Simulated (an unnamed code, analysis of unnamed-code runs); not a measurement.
**Migration in BPO4 (I-4): V_O hop (2.4 Å), charge 0**

Wanted: path and barrier of a jump of O in BPO4 (I-4) at charge 0. The case: V_O hop (2.4 Å), in a cell of 48 host atoms with 1 O taken out.

Calculated with the unnamed code; plane-wave PAW DFT, PBEsol; nudged elastic band between two relaxed defect structures.

## (1) The starting structure

The cell holds 47 atoms: 8 B, 8 P and 31 O. Its edges and angles: a = 9.098 Å, b = 9.098 Å, c = 9.098 Å, α = 122.5°, β = 122.5°, γ = 85.8°. It derives from BPO4 (space group I-4). Nearest the centre at fractional (0.530, 0.401, 0.181): B24 at 0.86 Å, O29 at 1.19 Å, O39 at 2.09 Å, O26 at 2.09 Å, P37 at 2.16 Å, O21 at 2.65 Å, P43 at 2.70 Å, O38 at 2.78 Å.

The cell's shortest repeat is 8.8 Å.

## (2) Relaxation of the start point, charge 0

A barrier is counted from a minimum, so both ends are relaxed first. Small random displacements break the symmetry of the ideal sites, so that the defect can distort if it gains by it.

Input file q0.start/input.yaml:

```yaml
crystal:
  lattice:
    - [-4.37728491, 4.37728491, 6.66684129]
    - [4.37728491, -4.37728491, 6.66684129]
    - [4.37728491, 4.37728491, -6.66684129]
  atoms:
    - { symbol: B, position: [0.125, 0.375, 0.25] }
    - { symbol: P, position: [0.0, 0.0, 0.0] }
    - { symbol: O, position: [0.13244721, 0.19313196, 0.19859702] }
    - { symbol: O, position: [0.30686804, 0.00546505, 0.43931524] }
    - { symbol: O, position: [0.06614981, 0.36755279, 0.06068476] }
    - { symbol: B, position: [0.125, 0.375, 0.75] }
    - { symbol: P, position: [0.0, 0.0, 0.5] }
    - { symbol: O, position: [0.13244721, 0.19313196, 0.69859702] }
    - { symbol: O, position: [0.30686804, 0.00546505, 0.93931524] }
    - { symbol: O, position: [0.49453495, 0.43385019, 0.80140298] }
    - { symbol: O, position: [0.06614981, 0.36755279, 0.56068476] }
    - { symbol: B, position: [0.125, 0.875, 0.25] }
    - { symbol: P, position: [0.0, 0.5, 0.0] }
    - { symbol: O, position: [0.13244721, 0.69313196, 0.19859702] }
    - { symbol: O, position: [0.30686804, 0.50546505, 0.43931524] }
    - { symbol: O, position: [0.49453495, 0.93385019, 0.30140298] }
    - { symbol: O, position: [0.06614981, 0.86755279, 0.06068476] }
    - { symbol: B, position: [0.125, 0.875, 0.75] }
    - { symbol: P, position: [0.0, 0.5, 0.5] }
    - { symbol: O, position: [0.13244721, 0.69313196, 0.69859702] }
    - { symbol: O, position: [0.30686804, 0.50546505, 0.93931524] }
    - { symbol: O, position: [0.49453495, 0.93385019, 0.80140298] }
    - { symbol: O, position: [0.06614981, 0.86755279, 0.56068476] }
    - { symbol: B, position: [0.625, 0.375, 0.25] }
    - { symbol: P, position: [0.5, 0.0, 0.0] }
    - { symbol: O, position: [0.63244721, 0.19313196, 0.19859702] }
    - { symbol: O, position: [0.80686804, 0.00546505, 0.43931524] }
    - { symbol: O, position: [0.99453495, 0.43385019, 0.30140298] }
    - { symbol: O, position: [0.56614981, 0.36755279, 0.06068476] }
    - { symbol: B, position: [0.625, 0.375, 0.75] }
    - { symbol: P, position: [0.5, 0.0, 0.5] }
    - { symbol: O, position: [0.63244721, 0.19313196, 0.69859702] }
    - { symbol: O, position: [0.80686804, 0.00546505, 0.93931524] }
    - { symbol: O, position: [0.99453495, 0.43385019, 0.80140298] }
    - { symbol: O, position: [0.56614981, 0.36755279, 0.56068476] }
    - { symbol: B, position: [0.625, 0.875, 0.25] }
    - { symbol: P, position: [0.5, 0.5, 0.0] }
    - { symbol: O, position: [0.63244721, 0.69313196, 0.19859702] }
    - { symbol: O, position: [0.80686804, 0.50546505, 0.43931524] }
    - { symbol: O, position: [0.99453495, 0.93385019, 0.30140298] }
    - { symbol: O, position: [0.56614981, 0.86755279, 0.06068476] }
    - { symbol: B, position: [0.625, 0.875, 0.75] }
    - { symbol: P, position: [0.5, 0.5, 0.5] }
    - { symbol: O, position: [0.63244721, 0.69313196, 0.69859702] }
    - { symbol: O, position: [0.80686804, 0.50546505, 0.93931524] }
    - { symbol: O, position: [0.99453495, 0.93385019, 0.80140298] }
    - { symbol: O, position: [0.56614981, 0.86755279, 0.56068476] }
basis:
  ecutwfc: 420
  xc_grid: 2
hamiltonian:
  xc: pbesol
kpoints:
  mp_grid: { grid: [1, 1, 1] }
scf:
  occupations: { method: fixed }
  max_iter: 80
output:
  forces: true
relax:
  f_tol: 0.02
  max_steps: 70
  random_displacement: { amplitude: 0.03, seed: 5082 }
```

On the command line:

```bash
dft run input.yaml --threads 4 --pin off --max-ram 7536MiB --backend cpu --events-out ev --progress --plain --runs-dir out
```

Numbers of over 12 decimals in the logs are rounded to 6 here.

The program printed:

```text
[... repeated set-up lines and file paths are left out, and long positions are rounded to six places ...]
The last accepted step is kept in <dir> (removed where the run ends without a failure and the disk answers)
Engine: dft, aarch64-unknown-linux-gnu
Pseudopotentials: kind: paw
Pseudopotential: B, paw, valence charge 3, recommended cutoff 420 eV (normal), B.paw
Pseudopotential: P, paw, valence charge 5, recommended cutoff 420 eV (normal), P.paw
Pseudopotential: O, paw, valence charge 6, recommended cutoff 420 eV (normal), O.paw
Functional definition: PBEsol
  exchange = pbesol_x
  correlation = pbesol_c
Crystal: 47 atoms, lattice volume = 510.963 Å³
Basis set: ecut = 420 eV, 9987 PW (Γ), exchange–correlation on 128×128×128 points (8 copies of the dense FFT grid, shifted against one another)
Bands: 172, of which v1, the nominal top of the filled ones, is band 125 counted from 1 (124 counted from 0)
Symmetry: 1 space group operations
k-points: 1
Non-local potential: B, projectors of the file, l = 0: 2, l = 1: 2, l = 2: 1
Non-local potential: P, projectors of the file, l = 0: 2, l = 1: 2, l = 2: 2
Non-local potential: O, projectors of the file, l = 0: 2, l = 1: 2, l = 2: 1
PAW form: soft (Blöchl's): semilocal exchange-correlation on the pseudo side does not see the compensation charge
PAW frozen core: B, regenerated for the run's functional, and the local potential with it (the file was generated under x = pbe(κ = 0.804, μ = 0.219515), c = pbe(β = 0.066725))
PAW frozen core: P, regenerated for the run's functional, and the local potential with it (the file was generated under x = pbe(κ = 0.804, μ = 0.219515), c = pbe(β = 0.066725))
PAW frozen core: O, regenerated for the run's functional, and the local potential with it (the file was generated under x = pbe(κ = 0.804, μ = 0.219515), c = pbe(β = 0.066725))
PAW one-centre angular grid: B, 110 points (default); XC on 64 Gauss nodes
PAW one-centre angular grid: P, 110 points (default); XC on 64 Gauss nodes
PAW one-centre angular grid: O, 110 points (default); XC on 64 Gauss nodes
Initial density: superposition of atomic densities (neutral atoms: chi_scale 0, normalization atom), corrected by the library's trained network
Initial wavefunctions: pseudopotential atomic-orbital guess
Functional: x = pbesol(κ = 0.804, μ = 0.123457), c = pbesol(β = 0.046)
SCF iter   1: F=—  HF=-24556.786336 eV  |F-HF|=—  |Δ(HF+E_count)|=         —  Δρ=1.17e-2  dr2=6.35e-1  ethr=1.77e-3  ⟨swp⟩=6.0  Hψ=635  notcnv=0  defer=45
preconditioner: auto → Resta (q_TF=auto, 2.422 Å⁻¹)  ε∞=3.2  [insulator: Δε(μ)=4.040 eV  Ē_g=17.690 eV  n_scr=120 (ndim 8)  ℏωp=26.0 eV  f_vac=0.138  ε∞_Penn≈3.2]
SCF iter   2: F=—  HF=-24556.608971 eV  |F-HF|=—  |Δ(HF+E_count)|=   1.77e-1  Δρ=2.24e-3  dr2=4.23e-2  ethr=2.54e-4  ⟨swp⟩=3.0  Hψ=278  notcnv=0  defer=45
SCF iter   3: F=—  HF=-24556.601614 eV  |F-HF|=—  |Δ(HF+E_count)|=   7.36e-3  Δρ=1.18e-3  dr2=1.37e-2  ethr=1.69e-5  ⟨swp⟩=5.0  Hψ=264  notcnv=0  defer=32
automatic band count: iteration 3 solves 159 bands in place of 172: the levels show a gap, and the empty bands left out lie too high to hold charge; the band table lists the bands solved (type scf.n_extra_bands for more)
SCF iter   4: F=—  HF=-24556.598205 eV  |F-HF|=—  |Δ(HF+E_count)|=   3.41e-3  Δρ=4.49e-4  dr2=1.12e-3  ethr=5.47e-6  ⟨swp⟩=4.0  Hψ=220  notcnv=0  defer=32
SCF iter   5: F=—  HF=-24556.597253 eV  |F-HF|=—  |Δ(HF+E_count)|=   9.52e-4  Δρ=2.41e-4  dr2=2.64e-4  ethr=4.49e-7  ⟨swp⟩=3.0  Hψ=287  notcnv=0  defer=32
SCF iter   6: F=—  HF=-24556.597256 eV  |F-HF|=—  |Δ(HF+E_count)|=   3.29e-6  Δρ=4.87e-5  dr2=1.57e-5  ethr=1.06e-7  ⟨swp⟩=2.0  Hψ=244  notcnv=0  defer=32
SCF iter   7: F=-24556.597271 eV  HF=-24556.597272 eV  |F-HF|=9.31e-7  |Δ(HF+E_count)|=   1.59e-5  Δρ=2.98e-5  dr2=3.63e-6  ethr=4.00e-9  ⟨swp⟩=6.0  Hψ=528  notcnv=0
SCF 1 converged in 7 iterations: F = -24556.597271 eV  dr2 = 3.63e-6
  greatest PAW one-centre occupation: 0.867 electrons in one spin orbital (limit 2), on the O atom at site 34 (counted from 0), in its partial waves of l = 0
relax step   1: F+E_penalty+E_count = -24556.59727119 eV  Δ(F+E_penalty+E_count) = +0.000e0 eV  max|allowed force component| = 4.444e0 eV/Å  Δτ_max = 0.0000 Å  (7 SCF iters, dr2 threshold 1.00e-5 eV, accepted)
[... the SCF cycles and remarks between the steps are left out from here to the last step ...]
relax step   2: F+E_penalty+E_count = -24557.61036757 eV  Δ(F+E_penalty+E_count) = -1.013e0 eV  max|allowed force component| = 2.361e0 eV/Å  Δτ_max = 0.1860 Å  (6 SCF iters, dr2 threshold 1.00e-4 eV, accepted)
relax step   3: F+E_penalty+E_count = -24558.13685512 eV  Δ(F+E_penalty+E_count) = -5.265e-1 eV  max|allowed force component| = 9.166e-1 eV/Å  Δτ_max = 0.1940 Å  (7 SCF iters, dr2 threshold 1.00e-4 eV, accepted)
relax step   4: F+E_penalty+E_count = -24558.22633154 eV  Δ(F+E_penalty+E_count) = -8.948e-2 eV  max|allowed force component| = 4.441e-1 eV/Å  Δτ_max = 0.0434 Å  (5 SCF iters, dr2 threshold 1.00e-4 eV, accepted)
relax step   5: F+E_penalty+E_count = -24558.31566006 eV  Δ(F+E_penalty+E_count) = -8.933e-2 eV  max|allowed force component| = 1.824e-1 eV/Å  Δτ_max = 0.2000 Å  (6 SCF iters, dr2 threshold 2.97e-5 eV, accepted)
relax step   6: F+E_penalty+E_count = -24558.32926753 eV  Δ(F+E_penalty+E_count) = -1.361e-2 eV  max|allowed force component| = 9.583e-2 eV/Å  Δτ_max = 0.0881 Å  (6 SCF iters, dr2 threshold 5.62e-6 eV, accepted)
relax step   7: F+E_penalty+E_count = -24558.33136620 eV  Δ(F+E_penalty+E_count) = -2.099e-3 eV  max|allowed force component| = 8.914e-2 eV/Å  Δτ_max = 0.0320 Å  (6 SCF iters, dr2 threshold 1.55e-6 eV, accepted)
relax step   8: F+E_penalty+E_count = -24558.33364608 eV  Δ(F+E_penalty+E_count) = -2.280e-3 eV  max|allowed force component| = 1.907e-2 eV/Å  Δτ_max = 0.0156 Å  (5 SCF iters, dr2 threshold 2.19e-6 eV, accepted)
iter 1 solved again at ethr=5.52e-10 eV; its pass at ethr=3.10e-3 eV (dr2=1.38e-6 eV) is discarded
SCF iter   1: F=—  HF=-24558.333643 eV  |F-HF|=—  |Δ(HF+E_count)|=         —  Δρ=1.83e-5  dr2=1.38e-6  ethr=5.52e-10  ⟨swp⟩=2.0  Hψ=345  notcnv=0  defer=32
automatic band count: iteration 1 solves 159 bands in place of 172: the levels show a gap, and the empty bands left out lie too high to hold charge; the band table lists the bands solved (type scf.n_extra_bands for more)
SCF iter   2: F=—  HF=-24558.333646 eV  |F-HF|=—  |Δ(HF+E_count)|=   3.66e-6  Δρ=6.59e-6  dr2=3.12e-7  ethr=5.52e-10  ⟨swp⟩=2.0  Hψ=247  notcnv=0  defer=32
SCF iter   3: F=—  HF=-24558.333647 eV  |F-HF|=—  |Δ(HF+E_count)|=   1.05e-7  Δρ=3.73e-6  dr2=1.21e-7  ethr=4.00e-11  ⟨swp⟩=6.0  Hψ=493  notcnv=0
SCF iter   4: F=-24558.333647 eV  HF=-24558.333647 eV  |F-HF|=2.66e-10  |Δ(HF+E_count)|=   8.62e-8  Δρ=1.12e-6  dr2=5.64e-9  ethr=4.00e-11  ⟨swp⟩=5.0  Hψ=486  notcnv=0
SCF 9 converged in 4 iterations: F = -24558.333647 eV  dr2 = 5.64e-9
relax step   9: F+E_penalty+E_count = -24558.33364661 eV  Δ(F+E_penalty+E_count) = -5.324e-7 eV  max|allowed force component| = 1.911e-2 eV/Å  Δτ_max = 0.0000 Å  (4 SCF iters, accepted)
SCF converged after 4 iterations
Free energy (F): -24558.333647 eV
Harris-Foulkes:  -24558.333647 eV  (|F-HF|=2.66e-10)
Internal energy: -24558.333647 eV  (E = F + TS)
E sigma→0 (E₀):  -24558.333647 eV
Fermi energy:    3.270551 eV
--- Per-component energies (eV) ---
  E_band       = -1177.209383
  E_kinetic    = 6509.386535
  E_local      = -15803.149172  (includes V_loc(G=0)·N_el)
  E_nonlocal   = 1836.706108
  E_hartree    = 5598.893192
  E_xc         = -3008.508017
  E_vxc        = -3696.298968  (∫ρ·V_xc dr)
  E_paw        = -9785.731777  (= ΣΔE_a)
  E_vpaw       = -1221.720486  (= ΣTr[D̂ρ^β])
  E_aug_tail   = 0.078921  (compensation charges beyond the density's cutoff)
  E_ewald      = -9907.589819
  E_core_change = 1.580381  (= ΣΔE_core)
  E_smearing   = -0.000000  (= −TS)
  E_closure    = -0.000000  (closes the sum)
  Σ components = -24558.333647   (vs F -24558.333647, Δ=0.00e0)
--- Forces (eV/Å), atoms counted from 1 ---
  atom   1  B     -0.00905812    -0.00426020    -0.01186534
  atom   2  P     -0.00782281     0.00677037    -0.00028960
  [... 6 atoms left out ...]
  atom   9  O      0.00614834    -0.00578612     0.00001583
  [... 11 atoms left out ...]
  atom  21  O      0.00083633    -0.01024554    -0.00276480
  [... 2 atoms left out ...]
  atom  24  B     -0.01777771     0.00772230     0.01563975
  atom  25  P      0.00786666    -0.00096172    -0.00428323
  atom  26  O      0.01453644    -0.00136083    -0.00211320
  [... 2 atoms left out ...]
  atom  29  O      0.00906060     0.00067907    -0.00481723
  [... 7 atoms left out ...]
  atom  37  P      0.00153205     0.00874827    -0.00243887
  atom  38  O      0.00354105    -0.00271637     0.00384143
  atom  39  O      0.00250098     0.00339203    -0.00866304
  [... 3 atoms left out ...]
  atom  43  P     -0.00008870    -0.01665069    -0.00933802
  [... 4 atoms left out ...]
  max |Σ_I F_I| component: 1.62e-5 eV/Å
--- Relaxed structure (9 steps of the walk, 9 accepted, 0 SCFs on fresh bases) ---
  F+E_penalty+E_count = -24558.33364661 eV   max|allowed force component| = 1.911e-2 eV/Å
  atoms:
    - { symbol: B, position: [0.138479, 0.374035, 0.237474] }
    - { symbol: P, position: [0.004095, 0.000751, -0.000119] }
    [... 6 atoms left out ...]
    - { symbol: O, position: [0.310726, 0.008810, 0.943417] }
    [... 11 atoms left out ...]
    - { symbol: O, position: [0.291661, 0.516429, 0.933825] }
    [... 2 atoms left out ...]
    - { symbol: B, position: [0.628357, 0.383505, 0.280989] }
    - { symbol: P, position: [0.504666, 0.002113, 0.007742] }
    - { symbol: O, position: [0.632214, 0.197935, 0.212861] }
    [... 2 atoms left out ...]
    - { symbol: O, position: [0.519030, 0.381874, 0.090773] }
    [... 7 atoms left out ...]
    - { symbol: P, position: [0.486090, 0.502073, 0.010659] }
    - { symbol: O, position: [0.625869, 0.692343, 0.203252] }
    - { symbol: O, position: [0.811174, 0.507530, 0.428490] }
    [... 3 atoms left out ...]
    - { symbol: P, position: [0.526777, 0.485310, 0.483767] }
    [... 4 atoms left out ...]
```

Elapsed: 13 s, on 4 threads of Arm Neoverse V2, shared host; peak memory 0.59 GiB.

The steps of the relaxation:

```csv
step,energy less that of the first step (eV),largest force component (eV/Å)
1,0.0000,4.4443
2,-1.0131,2.3614
3,-1.5396,0.9166
4,-1.6291,0.4441
5,-1.7184,0.1824
6,-1.7320,0.0958
7,-1.7341,0.0891
8,-1.7364,0.0191
9,-1.7364,0.0191
```

The atoms that moved most (Å, from the sites as typed, ahead of the random displacement, the mean shift of all atoms taken out):

```csv
atom,dx,dy,dz,length
O29,0.400,-0.138,-0.417,0.594
O15,-0.352,-0.086,0.365,0.515
P43,-0.253,0.110,0.191,0.336
O10,0.004,0.135,-0.214,0.253
O28,0.011,0.119,0.209,0.241
B24,0.158,0.113,-0.126,0.231
B1,-0.119,0.008,0.169,0.207
P37,0.116,-0.024,-0.148,0.190
```

Neighbours of O29 at the end:

```csv
atom,distance (Å)
B24,1.453
P37,1.546
O26,2.368
O39,2.391
O21,2.479
O38,2.491
O10,2.570
O8,3.012
```

This step gave:

| Quantity | Value |
| --- | --- |
| free energy | -24558.3336 eV |
| largest move from the ideal geometry of this structure, a common shift of the far atoms taken out | 0.6318 Å |

The relaxation gained 1.736 eV and ended with a largest force component of 0.019 eV/Å.

## (3) Relaxation of the end point, charge 0

The end point is relaxed in the same cell and settings, so that the two energies compare.

Input file q0.end/input.yaml:

```yaml
crystal:
  lattice:
    - [-4.37728491, 4.37728491, 6.66684129]
    - [4.37728491, -4.37728491, 6.66684129]
    - [4.37728491, 4.37728491, -6.66684129]
  atoms:
    - { symbol: B, position: [0.125, 0.375, 0.25] }
    - { symbol: P, position: [0.0, 0.0, 0.0] }
[... 5 atom lines left out ...]
    - { symbol: O, position: [0.13244721, 0.19313196, 0.69859702] }
    - { symbol: O, position: [0.30686804, 0.00546505, 0.93931524] }
[... 9 atom lines left out ...]
    - { symbol: P, position: [0.0, 0.5, 0.5] }
[... 1 atom line left out ...]
    - { symbol: O, position: [0.30686804, 0.50546505, 0.93931524] }
[... 2 atom lines left out ...]
    - { symbol: B, position: [0.625, 0.375, 0.25] }
    - { symbol: P, position: [0.5, 0.0, 0.0] }
    - { symbol: O, position: [0.63244721, 0.19313196, 0.19859702] }
[... 2 atom lines left out ...]
    - { symbol: O, position: [0.494012, 0.434274, 0.301602] }
[... 7 atom lines left out ...]
    - { symbol: P, position: [0.5, 0.5, 0.0] }
    - { symbol: O, position: [0.63244721, 0.69313196, 0.19859702] }
    - { symbol: O, position: [0.80686804, 0.50546505, 0.43931524] }
[... 3 atom lines left out ...]
    - { symbol: P, position: [0.5, 0.5, 0.5] }
[... 3 atom lines left out ...]
    - { symbol: O, position: [0.56614981, 0.86755279, 0.56068476] }
basis:
  ecutwfc: 420
  xc_grid: 2
hamiltonian:
  xc: pbesol
kpoints:
  mp_grid: { grid: [1, 1, 1] }
scf:
  occupations: { method: fixed }
  max_iter: 80
output:
  forces: true
relax:
  f_tol: 0.02
  max_steps: 70
  random_displacement: { amplitude: 0.03, seed: 5082 }
```

The program printed:

```text
[...]
Crystal: 47 atoms, lattice volume = 510.963 Å³
Basis set: ecut = 420 eV, 9987 PW (Γ), exchange–correlation on 128×128×128 points (8 copies of the dense FFT grid, shifted against one another)
Bands: 172, of which v1, the nominal top of the filled ones, is band 125 counted from 1 (124 counted from 0)
Symmetry: 1 space group operations
k-points: 1
[...]
SCF iter   1: F=—  HF=-24556.986800 eV  |F-HF|=—  |Δ(HF+E_count)|=         —  Δρ=1.16e-2  dr2=6.22e-1  ethr=1.77e-3  ⟨swp⟩=6.0  Hψ=630  notcnv=0  defer=45
[...]
SCF iter   7: F=-24556.798434 eV  HF=-24556.798435 eV  |F-HF|=1.30e-6  |Δ(HF+E_count)|=   1.59e-5  Δρ=3.15e-5  dr2=4.13e-6  ethr=4.00e-9  ⟨swp⟩=6.0  Hψ=525  notcnv=0
SCF 1 converged in 7 iterations: F = -24556.798434 eV  dr2 = 4.13e-6
[...]
[... 4 atoms left out ...]
  max |Σ_I F_I| component: 2.93e-5 eV/Å
--- Relaxed structure (9 steps of the walk, 9 accepted, 0 SCFs on fresh bases) ---
  F+E_penalty+E_count = -24558.33366946 eV   max|allowed force component| = 1.323e-2 eV/Å
  atoms:
    - { symbol: B, position: [0.122524, 0.374069, 0.252341] }
    - { symbol: P, position: [-0.002608, -0.001702, -0.001558] }
    [... 6 atoms left out ...]
    - { symbol: O, position: [0.307090, 0.010707, 0.933455] }
    [... 11 atoms left out ...]
    - { symbol: O, position: [0.312730, 0.506353, 0.955315] }
    [... 2 atoms left out ...]
    - { symbol: B, position: [0.616148, 0.397361, 0.244832] }
    - { symbol: P, position: [0.497422, 0.008483, -0.015987] }
    - { symbol: O, position: [0.617345, 0.208786, 0.136437] }
    [... 2 atoms left out ...]
    - { symbol: O, position: [0.492286, 0.421146, 0.303871] }
    [... 7 atoms left out ...]
    - { symbol: P, position: [0.514377, 0.498416, 0.041200] }
    - { symbol: O, position: [0.635742, 0.699869, 0.190327] }
    - { symbol: O, position: [0.801698, 0.514751, 0.433876] }
    [... 3 atoms left out ...]
    - { symbol: P, position: [0.496780, 0.492857, 0.504711] }
    [... 4 atoms left out ...]
[key lines of the parts left out:]
SCF converged after 5 iterations
Free energy (F): -24558.333669 eV
Fermi energy:    3.277771 eV
```

Run time: 14 s. Hardware: 4 threads; peak memory 0.59 GiB; 50 s of CPU time.

Step by step:

```csv
step,energy less that of the first step (eV),largest force component (eV/Å)
1,0.0000,3.3107
2,-0.8448,1.7994
3,-1.3595,0.8478
4,-1.4284,0.3628
5,-1.5120,0.1647
6,-1.5298,0.1845
7,-1.5340,0.0585
8,-1.5349,0.0523
9,-1.5352,0.0132
```

The atoms that moved most (Å, from the sites as typed, ahead of the random displacement, the mean shift of all atoms taken out):

```csv
atom,dx,dy,dz,length
O26,-0.138,-0.407,0.420,0.601
O10,-0.084,0.346,-0.360,0.506
P37,0.110,0.250,-0.187,0.331
O41,0.140,-0.006,0.214,0.256
B24,0.113,-0.160,0.126,0.233
O35,0.114,-0.004,-0.203,0.233
B30,0.008,0.120,-0.168,0.206
P25,-0.022,-0.119,0.148,0.191
```

Neighbours of O29 at the end:

```csv
atom,distance (Å)
B24,1.447
P43,1.552
O26,2.392
O39,2.397
O15,2.485
O35,2.541
O44,2.543
P37,2.930
```

Numbers from this step:

```
free energy                                                                                       : -24558.3337 eV
largest move from the ideal geometry of this structure, a common shift of the far atoms taken out : 0.6043 Å
```

The relaxation gained 1.535 eV and ended with a largest force component of 0.013 eV/Å. The end lies within 1 meV of the start.

(Continued in part 2 of 3.)

[Logs are printed without paths, hosts, clocks, repeated set-up lines and the standing remarks that a program may print on its own settings, such as how far it seeks lower states.]

[Hosts, paths, dates, database ids (printed as entryN), source tags and the programs' standing remarks are cut or masked in the printed files.]
